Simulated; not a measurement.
# Optical spectrum of GeBr2 (model structure), level by level

Aim: to see which settings the spectrum of GeBr2 (model structure) depends on, and what each costs. The structure is a model built here, which may or may not match a known phase.

Program: an electronic-structure code. Level of theory: DFT, PBE, plane-wave PAW, default files, scalar-relativistic, independent-particle optical response without local fields. Results are calculated unless marked as measured.

### Step 1. Set-up

The cell holds 3 atoms: 2 Br and 1 Ge. Its edges and angles: a = 3.775 Å, b = 3.775 Å, c = 30.007 Å, α = 90.0°, β = 90.0°, γ = 120.0°. All I replaced by Br in a single layer of GeI2. Vacuum lies along c. The height across the vacuum is the one that the program set for its solve, not the one typed.

Coordinates:

```cif
data_structure
_symmetry_space_group_name_H-M 'P 1'
_symmetry_Int_Tables_number 1
_cell_length_a 3.7751
_cell_length_b 3.7751
_cell_length_c 30.0065
_cell_angle_alpha 90.000
_cell_angle_beta 90.000
_cell_angle_gamma 120.000
_cell_volume 370.34
loop_
_atom_site_label
_atom_site_type_symbol
_atom_site_fract_x
_atom_site_fract_y
_atom_site_fract_z
_atom_site_occupancy
Br1 Br 0.00000 0.00000 0.37489 1
Br2 Br 0.66667 0.33333 0.27147 1
Ge3 Ge 0.33333 0.66667 0.32318 1
```

### Step 2. Relaxation

Spectra hang on bond lengths, so the cell is first brought to its minimum.

This step: DFT, PBE, plane-wave PAW, default files, scalar-relativistic, relaxation.

Input file input.yaml:

```yaml
crystal:
  lattice:
    - [3.77511055, 0.0, 0.0]
    - [-1.88755528, 3.26934164, 0.0]
    - [0.0, 0.0, 19.395]
  atoms:
    - { symbol: Br, position: [0.0, 0.0, 0.58000178] }
    - { symbol: Br, position: [0.66666667, 0.33333333, 0.41999822] }
    - { symbol: Ge, position: [0.33333333, 0.66666667, 0.5] }
  periodic: [true, true, false]
kpoints:
  mp_grid: { grid: [8, 8, 1] }
scf:
  occupations: { method: fermi_dirac, width: 0.05 }
hamiltonian:
  xc: pbe
  pseudopotentials: { kind: paw }
output:
  forces: true
  stress: true
relax:
  f_tol: 0.02
  max_steps: 50
  cell: {}
```

Started as:

```
$ dft run input.yaml --threads 4 --pin off --max-ram 8192MiB --backend cpu --events-out ev --progress --plain --runs-dir out
```

Numbers of over 12 decimals in the logs are rounded to 6 here.

What it wrote:

```text
[...]
F+E_penalty+E_count = -9863.08851215 eV   max|allowed force component| = 1.283e-3 eV/Å   (the final SCF, on the basis selected at the relaxed cell)
  cell:  # Å, volume = 429.9949 Å³
    - [4.067789, 3.110556531928945e-9, 0]
    - [-2.033894, 3.522808, 0]
    - [0, 0, 30.006538]
  atoms:
    - { symbol: Br, position: [1.1693773385475203e-18, 3.1333371290346343e-19, 0.376734] }
    - { symbol: Br, position: [0.666667, 0.333333, 0.269625] }
    - { symbol: Ge, position: [0.333333, 0.666667, 0.323180] }
[key lines of the parts left out:]
SCF converged after 7 iterations
Free energy (F): -9863.088512 eV
Fermi energy:    -5.368137 eV
P = ½ c Tr σ = 0.0022 N/m
```

Wall time 8.1 s (4 threads of Intel Xeon Platinum 8375C at 2.90GHz (Ice Lake), shared host); peak memory 0.78 GiB; 29 s of CPU time.

With the open boundary the program solves in a cell lengthened to 30.0 Å along the normal; volumes below are of that cell.

Relaxation path:

```
step  energy less that of the first step (eV)  largest force component (eV/Å)  volume (Å³)
   1                                   0.0000                          1.1963       370.34
   2                                  -0.2891                          0.1419       382.76
   3                                  -0.3612                          0.0382       403.66
   4                                  -0.3875                          0.0037       425.35
   5                                  -0.3880                          0.0019       428.81
  6*                                  -0.3900                          0.0018       428.81
   7                                  -0.3900                          0.0013       429.99
  8*                                  -0.3900                          0.0013       429.99
```

Relaxation steps marked * repeat the geometry before them on a plane-wave basis chosen anew for their cell, so energy and pressure can jump there.

The run keeps the 12 symmetry operations that it works with, so distortions that break them were not tested.

```
cell as run  before  after  change
      a (Å)   3.775  4.068  +7.8 %
      b (Å)   3.775  4.068  +7.8 %
```

The atoms that moved most (Å, along periodic axes as changes of fractional coordinates times the final cell, across vacuum about the mean position):

```
atom     dx     dy      dz  length
 Br2  0.000  0.000  -0.055   0.055
 Br1  0.000  0.000   0.055   0.055
```

Final coordinates:

```
Br Ge
1.0
     4.06779    0.00000    0.00000
    -2.03389    3.52281    0.00000
     0.00000    0.00000   30.00654
Br Ge
2 1
Direct
  0.00000 0.00000 0.37673
  0.66667 0.33333 0.26962
  0.33333 0.66667 0.32318
```

The relaxation ends with a largest force component of 0.0013 eV/Å.

### Step 3. Spectrum

The spectrum is a sum over vertical transitions between filled and empty bands at the fixed density, so many empty bands are needed.

This step: DFT, PBE, plane-wave PAW, default files, scalar-relativistic, independent-particle optical response without local fields.

Input file input.yaml:

```yaml
crystal:
  lattice:
    - [4.0677888215, 3.1e-09, 0.0]
    - [-2.0338944134, 3.5228084551, 0.0]
    - [0.0, 0.0, 18.21]
  atoms:
    - { symbol: Br, position: [0.0, 0.0, 0.5882480011] }
    - { symbol: Br, position: [0.6666666667, 0.3333333333, 0.4117519989] }
    - { symbol: Ge, position: [0.3333333333, 0.6666666667, 0.5] }
kpoints:
  mp_grid: { grid: [8, 8, 1] }
scf:
  occupations: { method: fixed }
hamiltonian:
  xc: pbe
  pseudopotentials: { kind: paw }
output:
  optics:
    e_range: [0, 15]
    de: 0.05
    sigma: 0.1
    nscf_kmesh: { grid: [15, 15, 1] }
    bands: { spectra_wanted_up_to: 15 }
```

What it wrote:

```text
[...]
Crystal: 3 atoms, lattice volume = 260.950 Å³
Basis set: ecut = 420 eV, 5125 PW (Γ)
Bands: 18, of which v1, the nominal top of the filled ones, is band 14 counted from 1 (13 counted from 0)
[...]
k-points: 10 of 64
[...]
SCF 1 converged in 9 iterations: F = -9863.088808 eV  dr2 = 5.74e-13
[...]
SCF converged after 9 iterations
Free energy (F): -9863.088808 eV
[...]
Fermi energy:    -3.217374 eV
[...]
(head of the table of spectra)
# eps_inf(xx yy zz) = 3.041260 3.041260 2.705861
# eps_inf_bands = all
# eps_inf_summed_bands(xx yy zz) = 3.027544 3.027544 2.692060
# eps_inf_completed(xx yy zz) = 3.041260 3.041260 2.705861
# k_sum = mesh_cells
# eps2_relative_error = 0.0006
# eps_inf_relative_error = 0.0038
# f_sum_n_eff(xx yy zz) = 17.093691 17.093691 17.082374 of n_electrons = 28.000000
# f_sum_n_eff_momentum_only(xx yy zz) = 17.094830 17.094830 17.097298
# n_bands = 62
# n_bands_set_by = photon_energy
# valid_up_to_ev = 20.722614
# evaluated_top_ev = 46.900000
# all_electron_strengths = true
# band_completion = completed
# lanczos_steps = 8
# wanted_up_to_ev = 15.000000
# change_inside_cells = 0.0008 (estimated)
```

The job ended after 14 s (4 threads; peak memory 1.4 GiB).

Numbers from this step:

| Property | Result |
| --- | --- |
| static polarisability along x | 2.958 Å |
| onset (0.5 % absorbance, or the direct gap if higher) | 2.917 eV |
| strongest absorbance peak | 4.638 eV |
| peak absorbance | 21.18 % |
| least direct gap on the mesh | 2.850 eV |
| bands summed | 62 |
| spectra valid up to | 20.72 eV |
| program's estimate of the k-sum error in Im epsilon | 0.06 % |
| electrons in the f-sum | 17.09 |

The absorbance of the free sheet, E ∥ x or y has structure finer than the step of the table below, so its rows give means over 0.5 eV, whole bins alone (the curve runs from 0 to 15 eV). Peaks (eV: height): 4.65: 21.2, 5.55: 15.4, 9.00: 14.0, 9.40: 12.3.

Table of absorbance of the free sheet, E ∥ x or y by photon energy; means over each step:

photon energy (eV), absorbance of the free sheet, E ∥ x or y (%) and a bar:
```
      2.5        0.0 
      3.0        1.3 ##
      3.5        7.3 ###########
      4.0       16.5 #########################
      4.5       19.6 ##############################
      5.0       13.1 ####################
      5.5       13.1 ####################
      6.0        9.1 ##############
      6.5        1.5 ##
      7.0        2.3 ####
      7.5        3.8 ######
      8.0        3.1 #####
      8.5        4.3 #######
      9.0       10.9 #################
      9.5       10.8 #################
     10.0        9.5 ###############
     10.5        7.4 ###########
     11.0        7.0 ###########
     11.5        7.1 ###########
     12.0        7.3 ###########
     12.5        5.5 ########
     13.0        5.1 ########
     13.5        4.2 ######
     14.0        4.9 #######
     14.5        4.2 #######
```

### Step 4. Scissors of 0.5 eV

A scissors shift moves all empty bands up rigidly, as a cheap stand-in for the quasiparticle correction.

input.yaml, as its differences from that of step 3:

```diff
@@ -21,2 +21,3 @@
     sigma: 0.1
+    scissors: 0.5
     nscf_kmesh: { grid: [15, 15, 1] }
```

What it wrote:

```text
[...]
Crystal: 3 atoms, lattice volume = 260.950 Å³
Basis set: ecut = 420 eV, 5125 PW (Γ)
Bands: 18, of which v1, the nominal top of the filled ones, is band 14 counted from 1 (13 counted from 0)
[...]
k-points: 10 of 64
[...]
SCF 1 converged in 9 iterations: F = -9863.088808 eV  dr2 = 5.74e-13
[...]
SCF converged after 9 iterations
Free energy (F): -9863.088808 eV
[...]
Fermi energy:    -3.217374 eV
[...]
(head of the table of spectra)
# eps_inf(xx yy zz) = 2.855944 2.855944 2.564373
# eps_inf_bands = all
# eps_inf_summed_bands(xx yy zz) = 2.841437 2.841437 2.549712
# eps_inf_completed(xx yy zz) = 2.855944 2.855944 2.564373
# k_sum = mesh_cells
# eps2_relative_error = 0.0006
# eps_inf_relative_error = 0.0038
# f_sum_n_eff(xx yy zz) = 16.989682 16.989682 16.966511 of n_electrons = 28.000000
# f_sum_n_eff_momentum_only(xx yy zz) = 16.987273 16.987273 16.976599
# n_bands = 60
# n_bands_set_by = photon_energy
# valid_up_to_ev = 20.592416
# evaluated_top_ev = 47.150000
# all_electron_strengths = true
# band_completion = completed
# lanczos_steps = 8
# wanted_up_to_ev = 15.000000
# change_inside_cells = 0.0008 (estimated)
```

Elapsed: 14 s, on 4 threads; peak memory 1.4 GiB.

Read-outs, printed or worked out from the files:

```
static polarisability along x                         : 2.689 Å
onset (0.5 % absorbance, or the direct gap if higher) : 3.408 eV
strongest absorbance peak                             : 5.137 eV
peak absorbance                                       : 22.87 %
least direct gap on the mesh                          : 3.350 eV
bands summed                                          : 60
spectra valid up to                                   : 20.59 eV
electrons in the f-sum                                : 16.99
```

The absorbance of the free sheet has structure finer than the step of the table below, so its rows give means over 0.5 eV, whole bins alone (the curve runs from 0 to 15 eV). Peaks (eV: height): base run 4.65: 21.2, 5.55: 15.4, 9.00: 14.0, 9.40: 12.3; scissors of 0.5 eV 5.15: 22.8, 6.05: 16.5, 9.50: 14.6, 9.90: 12.9.

The runs together. The absorbance of the free sheet by photon energy; means over each step:

```
photon energy (eV)  base run (%)  scissors of 0.5 eV (%)
               2.5        4.6e-4                       0
               3.0          1.31                  5.4e-4
               3.5          7.28                    1.51
               4.0          16.5                    8.17
               4.5          19.6                    18.1
               5.0          13.1                    21.2
               5.5          13.1                    14.1
               6.0          9.05                    14.1
               6.5          1.50                    9.72
               7.0          2.30                    1.62
               7.5          3.82                    2.46
               8.0          3.08                    4.06
               8.5          4.31                    3.26
               9.0          10.9                    4.55
               9.5          10.8                    11.5
              10.0          9.53                    11.3
              10.5          7.43                    9.96
              11.0          7.00                    7.75
              11.5          7.07                    7.29
              12.0          7.30                    7.36
              12.5          5.53                    7.58
              13.0          5.15                    5.74
              13.5          4.20                    5.33
              14.0          4.86                    4.35
              14.5          4.25                    5.02
```

The static polarisability goes from 2.96 to 2.69 Å, the least direct gap goes from 2.85 to 3.35 eV, the onset goes from 2.92 to 3.41 eV and the strongest peak goes from 4.64 to 5.14 eV, at about the same cost.

### Step 5. Spin-orbit coupling

Spin-orbit coupling splits p, d and f bands, most on heavy atoms, and doubles the states to solve for.

This step: DFT, PBE, plane-wave PAW, default files, with spin-orbit coupling, independent-particle optical response without local fields.

input.yaml, as its differences from that of step 4:

```diff
@@ -15,3 +15,6 @@
   xc: pbe
-  pseudopotentials: { kind: paw }
+  pseudopotentials: { kind: paw_fr }
+magnetization:
+  noncollinear: true
+  spin_orbit: true
 output:
@@ -21,3 +24,2 @@
     sigma: 0.1
-    scissors: 0.5
     nscf_kmesh: { grid: [15, 15, 1] }
```

What it wrote:

```text
[...]
Crystal: 3 atoms, lattice volume = 260.950 Å³
Basis set: ecut = 420 eV, 5125 PW (Γ)
Bands: 36, of which v1, the nominal top of the filled ones, is band 28 counted from 1 (27 counted from 0)
[...]
k-points: 10 of 64
[...]
SCF 1 converged in 11 iterations: F = -9863.906154 eV  dr2 = 3.01e-13
[...]
SCF converged after 11 iterations
Magnetization: |M| = 0.0000 μB,  M = (+0.0000, +0.0000, +0.0000) μB
[...]
Free energy (F): -9863.906154 eV
[...]
Fermi energy:    -3.197063 eV
[...]
(head of the table of spectra)
# eps_inf(xx yy zz) = 3.058215 3.058215 2.709923
# eps_inf_bands = all
# eps_inf_summed_bands(xx yy zz) = 3.044256 3.044256 2.695837
# eps_inf_completed(xx yy zz) = 3.058215 3.058215 2.709923
# k_sum = mesh_cells
# eps2_relative_error = 0.0005
# eps_inf_relative_error = 0.0038
# f_sum_n_eff(xx yy zz) = 17.064683 17.064683 17.050967 of n_electrons = 28.000000
# f_sum_n_eff_momentum_only(xx yy zz) = 17.061571 17.061571 17.061487
# n_bands = 123
# n_bands_set_by = photon_energy
# valid_up_to_ev = 20.690094
# evaluated_top_ev = 47.350000
# all_electron_strengths = true
# band_completion = completed
# lanczos_steps = 8
# wanted_up_to_ev = 15.000000
# change_inside_cells = 0.0007 (estimated)
```

Wall time 1.8 min (4 threads); peak memory 2.3 GiB; 7 min of CPU time.

This step gave:

| Property | Result |
| --- | --- |
| static polarisability along x | 2.983 Å |
| onset (0.5 % absorbance, or the direct gap if higher) | 2.805 eV |
| strongest absorbance peak | 4.496 eV |
| peak absorbance | 20.81 % |
| least direct gap on the mesh | 2.805 eV |
| bands summed | 123 |
| spectra valid up to | 20.69 eV |
| program's estimate of the k-sum error in Im epsilon | 0.05 % |
| electrons in the f-sum | 17.06 |

The absorbance of the free sheet has structure finer than the step of the table below, so its rows give means over 0.25 eV, whole bins alone (the curve runs from 0 to 15 eV). Peaks (eV: height): base run 4.650: 21.2, 5.550: 15.4, 9.000: 14.0, 9.400: 12.3; spin-orbit coupling 4.500: 20.8, 5.450: 13.7, 9.400: 11.4.

The runs together. Table of absorbance of the free sheet by photon energy; means over each step:

```
photon energy (eV)  base run (%)  spin-orbit coupling (%)
              2.50             0                  0.00202
              2.75        0.0459                    0.357
              3.00          1.32                     2.00
              3.25          2.64                     3.13
              3.50          7.15                     8.11
              3.75          13.1                     12.7
              4.00          16.7                     17.0
              4.25          19.0                     18.9
              4.50          19.2                     19.8
              4.75          18.9                     15.6
              5.00          12.4                     12.6
              5.25          10.7                     11.2
              5.50          14.3                     13.1
              5.75          11.4                     12.6
              6.00          10.5                     8.61
              6.25          3.66                     5.55
              6.50          1.31                     1.59
              6.75          1.19                     1.41
              7.00          1.81                     2.24
              7.25          4.20                     4.15
              7.50          3.68                     3.81
              7.75          3.57                     3.62
              8.00          2.98                     2.88
              8.25          3.10                     3.25
              8.50          4.00                     4.54
              8.75          7.44                     8.63
              9.00          12.6                     10.6
              9.25          10.4                     10.9
              9.50          11.1                     10.9
              9.75          10.1                     10.1
             10.00          9.42                     9.00
             10.25          8.69                     8.87
             10.50          7.37                     7.33
             10.75          6.64                     6.75
             11.00          6.96                     7.06
             11.25          7.57                     7.54
             11.50          6.74                     6.94
             11.75          7.47                     7.17
             12.00          7.06                     7.27
             12.25          6.86                     6.45
             12.50          5.29                     5.53
             12.75          5.40                     5.35
             13.00          5.27                     5.17
             13.25          4.14                     4.38
             13.50          4.13                     4.30
             13.75          4.55                     4.30
             14.00          4.90                     4.91
             14.25          4.95                     4.77
             14.50          4.28                     4.36
             14.75          3.68                     3.84
```

The static polarisability goes from 2.96 to 2.98 Å, the least direct gap goes from 2.85 to 2.80 eV, the onset goes from 2.92 to 2.80 eV and the strongest peak goes from 4.64 to 4.50 eV, at 7.9 times the base run's time.

### Step 6. One more variant

In this try the input is made faulty on purpose, to show what that does.

This step: DFT, PBE, plane-wave PAW, default files, scalar-relativistic, independent-particle optical response without local fields.

input.yaml, the sections that differ from step 5:

```yaml
kpoints:
  Mp_grid: { grid: [8, 8, 1] }
scf:
  occupations: { method: fixed }
  max_iter: 60
hamiltonian:
  xc: pbe
  pseudopotentials: { kind: paw }
# crystal, output: as in step 5
# magnetization: removed
```

What it wrote:

```text
Error: YAML parse error: error: line 11 column 3: unknown field `Mp_grid`, expected one of mp_grid, list, band_path, initial_grid, further_shifts
  --> <input>:11:3
   |
 9 |     - { symbol: Ge, position: [0.3333333333, 0.6666666667, 0.5] }
10 | kpoints:
11 |   Mp_grid: { grid: [8, 8, 1] }
   |   ^ unknown field `Mp_grid`, expected one of mp_grid, list, band_path, initial_grid, further_shifts
12 | scf:
13 |   occupations: { method: fixed }
   |
```

The job ended after 0.02 s (4 threads; peak memory 0.028 GiB).

The run ended with an error.

The program's message: “Error: YAML parse error: error: line 11 column 3: unknown field `Mp_grid`, expected one of mp_grid, list, band_path, initial_grid, further_shifts”

A key was misspelt on purpose.

The cure is to go back to the base run's input.

(Part 1 of 2 ends here.)

[Logs are printed without paths, hosts, clocks, repeated set-up lines and the standing remarks that a program may print on its own settings, such as how far it seeks lower states.]

[Hosts, paths, dates, database ids (printed as entryN), source tags and the programs' standing remarks are cut or masked in the printed files.]
